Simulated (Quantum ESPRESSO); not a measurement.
# Rb2S (P6_3/mmc): the S K absorption edge, part 2 of 4

What does one-electron theory with a core hole give for the S K edge of Rb2S (P6_3/mmc)?

Quantum ESPRESSO 7.5; X-ray absorption near-edge structure, plane-wave PAW PBEsol, one-electron final states by a Lanczos continued fraction.

So far. Step 2 (The field without a hole): The mesh shows a gap of 0.84 eV, so the hole is first treated in a charged cell, without the excited electron. Step 3 (Spectrum without a core hole, S atom 5): Main maxima below 24 eV (height): 4.1 eV (1.89), 7.1 eV (1.29), 14.5 eV (1.22), 16.8 eV (1.22), 19.2 eV (1.05) and 21.2 eV (1.05). A K edge sees empty p states on the absorber.

## (6) The atom with a core hole

Level of this step: all-electron atom with a core hole and its PAW potential, PBEsol, scalar-relativistic (Quantum ESPRESSO).

The frozen core must hold the hole, so the absorber gets a data set of its own.

File S.pbesol-nl-kjpaw-1sch.ld1.in:

```
&input
   title='S', zed=16., rel=1, iswitch=3, dft='PBESOL',
   config='1s1 2s2 2p6 3s2 3p5 3d-1'
/
&inputp
   file_pseudopw='S.pbesol-nl-kjpaw-1sch.UPF', author='',
   lpaw=.true.,
   pseudotype=3,
   lloc=2,
   which_augfun='PSQ',
   rmatch_augfun_nc=.true.,
   nlcc=.true.,
   new_core_ps=.true.,
   rcore=1.5,
   tm=.true.,
   zval=7,
   lgipaw_reconstruction=.true., use_paw_as_gipaw=.true.
/
5
3S  1  0  2.00  0.00  1.50  1.70  0.0
3S  1  0  0.00  6.00  1.50  1.70  0.0
3P  2  1  5.00  0.00  1.50  1.70  0.0
3P  2  1  0.00  3.00  1.50  1.70  0.0
3D  3  2  0.00  1.50  1.60  1.60  0.0
```

The run is started by

```bash
> ld1.x < S.pbesol-nl-kjpaw-1sch.ld1.in > S.pbesol-nl-kjpaw-1sch.ld1.out
```

The log of the run:

```text
     [... banner and references ...]
PAW data will be used for GIPAW calculation
     --------------------------- All-electron run ----------------------------

     S
     scalar relativistic calculation

     atomic number is 16.00
     dft =PBESOL   lsd =0 sic =0 latt =0  beta=0.20 tr2=1.0E-14
     Exchange-correlation= PBESOL
                           (   1   4  10   8   0   0   0)
     mesh =1151 r(mesh) =  99.72449 a.u. xmin = -7.00 dx = 0.01250
     1 Ry =  13.60569312 eV, c = 137.03599908

     n l     nl                  e(Ry)          e(Ha)          e(eV)
     1 0     1S 1( 1.00)      -188.6036       -94.3018     -2566.0827
     2 0     2S 1( 2.00)       -17.7935        -8.8968      -242.0934
     2 1     2P 1( 6.00)       -14.1037        -7.0518      -191.8906
[...]
final scf error:  3.3E-15 reached in  33 iterations

     Etot =    -614.810797 Ry,    -307.405399 Ha,   -8364.927035 eV

     Ekin =     616.341906 Ry,     308.170953 Ha,    8385.758831 eV
     Encl =   -1502.188738 Ry,    -751.094369 Ha,  -20438.318980 eV
     Eh   =     312.673093 Ry,     156.336546 Ha,    4254.134147 eV
     Exc  =     -41.637058 Ry,     -20.818529 Ha,    -566.501032 eV

     normalization and overlap integrals

     s(1S/1S) =  1.000000  <r> =   0.0952  <r2> =    0.0122  r(max) =   0.0625
     s(1S/2S) = -0.001140
     s(1S/3S) = -0.000360
     s(2S/2S) =  1.000000  <r> =   0.4562  <r2> =    0.2472  r(max) =   0.3734
     s(2S/3S) = -0.000194
     s(2P/2P) =  1.000000  <r> =   0.4088  <r2> =    0.2080  r(max) =   0.3019
     s(2P/3P) = -0.000143
     s(3S/3S) =  1.000000  <r> =   1.5701  <r2> =    2.8710  r(max) =   1.3033
     s(3P/3P) =  1.000000  <r> =   1.8378  <r2> =    4.0706  r(max) =   1.4225

[...]
final scf error:  3.3E-15 reached in  33 iterations

     Etot =    -614.810797 Ry,    -307.405399 Ha,   -8364.927035 eV

     Ekin =     616.341906 Ry,     308.170953 Ha,    8385.758831 eV
     Encl =   -1502.188738 Ry,    -751.094369 Ha,  -20438.318980 eV
     Eh   =     312.673093 Ry,     156.336546 Ha,    4254.134147 eV
     Exc  =     -41.637058 Ry,     -20.818529 Ha,    -566.501032 eV

     normalization and overlap integrals

     s(1S/1S) =  1.000000  <r> =   0.0952  <r2> =    0.0122  r(max) =   0.0625
     s(1S/2S) = -0.001140
     s(1S/3S) = -0.000360
     s(2S/2S) =  1.000000  <r> =   0.4562  <r2> =    0.2472  r(max) =   0.3734
     s(2S/3S) = -0.000194
     s(2P/2P) =  1.000000  <r> =   0.4088  <r2> =    0.2080  r(max) =   0.3019
     s(2P/3P) = -0.000143
     s(3S/3S) =  1.000000  <r> =   1.5701  <r2> =    2.8710  r(max) =   1.3033
     s(3P/3P) =  1.000000  <r> =   1.8378  <r2> =    4.0706  r(max) =   1.4225

     ------------------------ End of All-electron run ------------------------

     ---------------------- Testing the pseudopotential ----------------------

     S
     scalar relativistic calculation

     atomic number is 16.00   valence charge is  7.00
     dft = SLA  PW   PSX  PSC   lsd =0 sic =0 latt =0  beta=0.20 tr2=1.0E-14
     mesh =1151 r(mesh) =  99.72449 xmin = -7.00 dx = 0.01250

     n l     nl             e AE (Ry)        e PS (Ry)    De AE-PS (Ry)
     1 0     3S   1( 2.00)       -1.44684       -1.44684        0.00001
     2 1     3P   1( 5.00)       -0.63745       -0.63746        0.00000

     eps = 9.9E-15  iter = 34

     Etot =    -614.810797 Ry,    -307.405399 Ha,   -8364.927035 eV
     Etotps =   -64.585823 Ry,     -32.292912 Ha,    -878.734889 eV

     Ekin =      37.616443 Ry,      18.808221 Ha,     511.797775 eV
     Encl =     -85.873735 Ry,     -42.936867 Ha,   -1168.371683 eV
     Ehrt =      25.308523 Ry,      12.654262 Ha,     344.339998 eV
     Ecxc =     -41.637054 Ry,     -20.818527 Ha,    -566.500979 eV
     (Ecc =      -0.183860 Ry,      -0.091930 Ha,      -2.501540 eV)

     ---------------------- End of pseudopotential test ----------------------
```

Elapsed: 0.88 s, on 1 MPI rank of AMD EPYC 9R45, shared host; peak memory 0.13 GiB.

Removing the core electron and adding it to the valence shell costs the free atom 2476.3 eV.

## (7) Cell with FCH, S atom 5

The holes are 6.2 Å apart. The excited electron is left out and a uniform background balances the charge.

File scf.in:

```
&control
   calculation='scf', prefix='x', pseudo_dir='../pp', outdir='tmp', tprnfor=.true.
/
&system
   ibrav=0, nat=6, ntyp=3, nbnd=28
   ecutwfc=44, ecutrho=290
   occupations='fixed'
   tot_charge=1
/
&electrons
   conv_thr=6.0e-08, electron_maxstep=120
   mixing_beta=0.5
/
ATOMIC_SPECIES
Rb 1.0 Rb.pbesol-spn-kjpaw.UPF
S0 1.0 S.pbesol-nl-kjpaw-1sch.UPF
S 1.0 S.pbesol-nl-kjpaw.UPF
CELL_PARAMETERS angstrom
  3.09500000 -5.36069725 0.00000000
  -3.09500000 -5.36069725 0.00000000
  0.00000000 0.00000000 -8.37000000
ATOMIC_POSITIONS crystal
Rb   0.66666667 0.66666667 0.25000000
Rb   0.33333333 0.33333333 0.75000000
Rb   0.00000000 0.00000000 0.50000000
Rb   0.00000000 0.00000000 0.00000000
S0   0.33333333 0.33333333 0.25000000
S    0.66666667 0.66666667 0.75000000
K_POINTS automatic
4 4 2 0 0 0
```

The run is started by

```bash
> OMP_NUM_THREADS=1 mpirun --oversubscribe --bind-to none -np 4 pw.x -nk 4 -in scf.in > scf.out
```

The log of the run:

```text
     [... banner and references ...]
[banner, memory and clock lines left out]
using ibrav=0 with symmetry is DISCOURAGED, use correct ibrav instead

     G-vector sticks info

     bravais-lattice index     =            0
     lattice parameter (alat)  =      11.6974  a.u.
     unit-cell volume          =    1874.2779 (a.u.)^3
     number of atoms/cell      =            6
     number of atomic types    =            3
     number of electrons       =        48.00
     number of Kohn-Sham states=           28
     kinetic-energy cutoff     =      44.0000  Ry
     charge density cutoff     =     290.0000  Ry
     scf convergence threshold =      6.0E-08
     mixing beta               =       0.5000
     number of iterations used =            8  plain     mixing
     Exchange-correlation= SLA  PW   PSX  PSC
                           (   1   4  10   8   0   0   0)

     celldm(1)=  11.697405  celldm(2)=   0.000000  celldm(3)=   0.000000
     celldm(4)=   0.000000  celldm(5)=   0.000000  celldm(6)=   0.000000

     crystal axes: (cart. coord. in units of alat)
               a(1) = (   0.500000  -0.866025   0.000000 )
               a(2) = (  -0.500000  -0.866025   0.000000 )
               a(3) = (   0.000000   0.000000  -1.352181 )

     reciprocal axes: (cart. coord. in units 2 pi/alat)
               b(1) = (  1.000000 -0.577350  0.000000 )
               b(2) = ( -1.000000 -0.577350 -0.000000 )
               b(3) = (  0.000000 -0.000000 -0.739546 )

     PseudoPot. #1 for Rb:     Pseudo is Projector augmented-wave + core cor, Zval =  9.0

     ../pp/S.pbesol-nl-kjpaw-1sch.UPF
     Pseudo is Projector augmented-wave + core cor, Zval =  7.0
     Shape of augmentation charge: PSQ
[...]
k =-0.2500-0.1443 0.0000 (  9231 PWs)   bands (ev):

[...]
4.2579   5.9680   6.2251   6.4809

          k =-0.2500-0.1443 0.3698 (  9244 PWs)   bands (ev):

[...]
k = 0.5000 0.2887 0.0000 (  9206 PWs)   bands (ev):

[...]
k = 0.5000 0.2887 0.3698 (  9256 PWs)   bands (ev):

[...]
k = 0.7500 0.1443 0.0000 (  9244 PWs)   bands (ev):

[...]
4.9176   5.7433   6.0418   6.3383

          k = 0.7500 0.1443 0.3698 (  9240 PWs)   bands (ev):

[...]
-9.0744  -9.0375  -9.0298  -8.8390  -8.7870  -8.7336  -7.8613  -7.8208
    -7.7610  -6.5449  -0.3040  -0.1969  -0.0562   2.4913   2.6351   2.7116
     5.2535   5.9912   6.1861   6.7570

     highest occupied, lowest unoccupied level (ev):     2.7955    3.5570

!    total energy              =   -1075.05508939 Ry
     total all-electron energy =    -25247.828062 Ry
     estimated scf accuracy    <       0.00000005 Ry

     The total energy is the sum of the following terms:
     one-electron contribution =     -74.54428190 Ry
     hartree contribution      =      52.87971814 Ry
     xc contribution           =     -87.26787627 Ry
     ewald contribution        =    -171.84134157 Ry
     one-center paw contrib.   =    -794.28130778 Ry

     convergence has been achieved in   9 iterations

     Forces acting on atoms (cartesian axes, Ry/au):

     atom    1 type  1   force =     0.00000000    0.00000000    0.00000000
     atom    2 type  1   force =     0.00000000    0.00000000    0.00000000
     atom    3 type  1   force =     0.00000000   -0.00000000   -0.01599151
     atom    4 type  1   force =    -0.00000000    0.00000000    0.01599151
     atom    5 type  2   force =     0.00000000   -0.00000000    0.00000000
     atom    6 type  3   force =     0.00000000   -0.00000000    0.00000000

     Total force =     0.022615     Total SCF correction =     0.000525

     XML data file, charge density, pseudopotentials, collected wavefunctions
```

Elapsed: 9.5 s, on 4 MPI ranks; peak memory 0.3 GiB; 37 s of CPU time.

Energy with the hole: -343514.201 eV, cores included.

[end of part 2 of 4]

[Banner, clock and machine lines of the logs are left out without a mark of their own.]

[Logs are printed without paths, hosts, clocks, repeated set-up lines and the standing remarks that a program may print on its own settings, such as how far it seeks lower states.]

[Hosts, paths, dates, database ids (printed as entryN), source tags and the programs' standing remarks are cut or masked in the printed files.]

[Lists of maxima count a maximum above −3 eV only where it reaches 4 % of the highest in the window and stands out from its surroundings by 2 % of it (1.5 % where it reaches 55 %); shoulders and weaker maxima are passed over, and of the rest the first, up to two pre-edge ones and the few strongest are named.]
